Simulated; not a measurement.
## KVF3: exchange against strain, a fit and a prediction

One exchange coupling of KVF3 was computed for several values of isotropic strain. Fit a simple law to all rows but one, and predict the row left out.

Program: an electronic-structure code. Level of theory: PBEsol with U = 3.2 eV on V d; plane-wave spin-polarised DFT, collinear, PAW, exchange couplings from one run's states; PAW set soft_1. Results are calculated unless marked as measured.

## 1. Set-up

Symmetry: Pm-3m, No. 221, cubic system. Conventional cell: a = 4.131 Å, b = 4.131 Å, c = 4.131 Å, α = 90.00°, β = 90.00°, γ = 90.00°. Nearest to K lie 12 F at 2.92 Å. Nearest to V lie 6 F at 2.07 Å. F has 2 V at 2.07 Å and 4 K at 2.92 Å nearest. Farther neighbours and most contacts between anions are not listed.

## 2. The reference run

Input file input.yaml:

```yaml
crystal:
  lattice:
    - [8.262, 0.0, 0.0]
    - [4.131, 4.131, 0.0]
    - [4.131, 0.0, 4.131]
  atoms:
    - { symbol: K, position: [0.0, 0.0, 0.0] }
    - { symbol: K, position: [0.5, 0.0, 0.0] }
    - { symbol: V, position: [0.75, 0.5, 0.5], spin: 2.2 }
    - { symbol: V, position: [0.25, 0.5, 0.5], spin: -2.2 }
    - { symbol: F, position: [0.0, 0.5, 0.0] }
    - { symbol: F, position: [0.5, 0.5, 0.0] }
    - { symbol: F, position: [0.5, 0.5, 0.5] }
    - { symbol: F, position: [0.0, 0.5, 0.5] }
    - { symbol: F, position: [0.0, 0.0, 0.5] }
    - { symbol: F, position: [0.5, 0.0, 0.5] }
magnetization:
  spin_polarized: true
kpoints:
  mp_grid: { grid: [4, 8, 8] }
  band_path:
    path:
      - [0.0, 0.0, 0.0]
      - [0.0, 0.5, 0.0]
      - [0.25, 0.625, 0.25]
      - [0.75, 0.75, 0.375]
      - [0.0, 0.0, 0.0]
      - [0.5, 0.5, 0.5]
      - [0.5, 0.75, 0.25]
    npoints: 11
hamiltonian:
  xc: pbesol
  hubbard:
    sites: [{ species: V, l: d, u_eff: 3.2, starting_ns: occupation_matrices }]
  pseudopotentials: { kind: paw, paw: { folder: soft_1 }, xc_functional: pbe }
scf:
  occupations: { method: fermi_dirac, width: 0.05 }
  lower_state_search: "off"
output:
  write_bands: true
  eigenstates:
    nscf_kmesh: { grid: [4, 8, 8] }
    top_band: c86
    exchange_couplings: { magnetic: [{ species: V }] }
checkpoint:
  read: ground.run
```

The run is started by

```
$ dft run input.yaml --threads 4 --pin off --max-ram 8192MiB --backend cpu --events-out ev --progress --plain --runs-dir out
```

Numbers of over 12 decimals in the logs are rounded to 6 here.

The program printed:

```text
[...]
k-point 0 ↑: bands = [... 39 lower, 2.9405, 6.7735, 6.7735, 6.7735, 9.8487, 11.1229, 11.1229, 12.4947, ... 9 higher]
  k-point 1 ↑: bands = [... 39 lower, 2.9382, 6.7760, 6.8106, 6.8106, 10.0977, 11.1292, 11.2494, 12.4584, ... 9 higher]
  k-point 2 ↑: bands = [... 39 lower, 2.9324, 6.7835, 6.8900, 6.8900, 10.7066, 11.1427, 11.4783, 12.4537, ... 9 higher]
  k-point 18 ↓: bands = [... 39 lower, 2.6618, 6.8765, 6.9091, 6.9091, 11.5578, 11.5578, 12.0273, 12.1567, ... 9 higher]
Occupation matrices written to <dir>
[key lines of the parts left out:]
SCF converged after 13 iterations
Magnetization: 0.0000 μB (43.0000 up, 43.0000 down)
Free energy (F): -13612.775832 eV
Fermi energy:    8.546299 eV
```

The job ended after 3.6 min (4 threads of Arm Neoverse V2, shared host; peak memory 2.2 GiB; 14 min of CPU time).

The state is antiferromagnetic, the couplings are taken by the formula for constrained moments, and E = −Σ J_ij e_i·e_j over ordered pairs of unit vectors. The series follows the V–V pairs at 4.13 Å that are the strongest in this run. The other runs scale the cell and the atoms with it by 1 + ε, without relaxing, and converge the same order anew.

## 3. The series

| strain ε (%) | J (meV) | mean-field temperature (K) | largest moment (μB) | cheapest rotation on the mesh | gap |
| --- | --- | --- | --- | --- | --- |
| -4 | -5.203 | 243 | 2.13 | not negative | open |
| -2 | -4.048 | 189 | 2.18 | not negative | open |
| -1 | ? | ? | ? | ? | ? |
| 0 | -3.118 | 146 | 2.22 | not negative | open |
| +1 | -2.767 | 129 | 2.24 | not negative | open |
| +2 | -2.458 | 115 | 2.26 | not negative | open |
| +4 | -1.94 | 90.7 | 2.31 | not negative | open |

The cheapest rotation is the lowest energy of a small turn of the moments; a negative one marks a state that is not the lowest by its couplings. Wanted: J at strain ε = -1 %.

## 4. The fit

J is a net of several terms, and no law is assured; as a first guess try a power of the distance, |J| ∝ d^(−n), a straight line of ln|J| against ln(1 + ε): ln|J| = a + b ln(1 + ε), with n = −b.

| x = ln(1 + ε) | y = ln\|J\| | x − x̄ | y − ȳ | fit |
| --- | --- | --- | --- | --- |
| -0.04082 | 1.649 | -0.0421 | 0.522 | 1.648 |
| -0.02020 | 1.398 | -0.0215 | 0.271 | 1.394 |
| 0 | 1.137 | -0.00132 | 0.00978 | 1.144 |
| 0.009950 | 1.018 | 0.00863 | -0.110 | 1.021 |
| 0.01980 | 0.8993 | 0.0185 | -0.228 | 0.8990 |
| 0.03922 | 0.6627 | 0.0379 | -0.465 | 0.6589 |

With x̄ = 0.001325 and ȳ = 1.127, least squares gives b = Σ(x − x̄)(y − ȳ)/Σ(x − x̄)² = -12.36 and a = ȳ − b x̄ = 1.144. At x = -0.01005 the line gives y = 1.268, so J = -3.55 meV.

## 5. Summary of results

```yaml
j_predicted_by_the_fit: -3.55 meV
j_of_the_withheld_run: -3.53 meV
mean_field_temperature_of_the_withheld_run: 165 K
largest_moment_of_the_withheld_run: 2.20 μB
its_cheapest_rotation_and_gap: not negative, open
```

The fit predicts -3.55 meV, and the withheld run gave -3.53 meV: a miss of under 1 %. The line holds the rows used within 1 % of J.

To bear in mind: Computed site moments are counted inside spheres whose size follows the cell. Atoms were strained with the cell and not relaxed. Temperatures are mean-field values for classical spins, which lie above the model's own transition. Against total energies, these couplings put the other orders at 13 meV («antiferro q=(0,1/2,1/2) +−», self-consistent 12), 25 meV («antiferro q=(0,0,1/2) +−», self-consistent 25) and 37 meV («ferro +», self-consistent 37) a magnetic atom above «antiferro q=(1/2,1/2,1/2) +−» (free energies at a smearing of 0.05 eV; pairs out to 10.1 Å, the last 1 Å of which moves the sums by up to 0.0030 meV; q in fractions of the reciprocal vectors of the smallest cell). The cell is a database entry; whether it is the phase that this substance takes at low temperature was not checked, so the results belong to this structure alone. The program's own search for lower states was off in the run that this rests on.

[Logs and program files are shortened in this print: banners, set-up blocks, solver, clock and traceback lines can be left out without a mark of their own.]

[Logs are printed without paths, hosts, clocks, repeated set-up lines and the standing remarks that a program may print on its own settings, such as how far it seeks lower states.]

[Hosts, paths, dates, database ids (printed as entryN), source tags and the programs' standing remarks are cut or masked in the printed files.]

[Where a cell is said to come from a database of computed structures, the database is the Materials Project.]
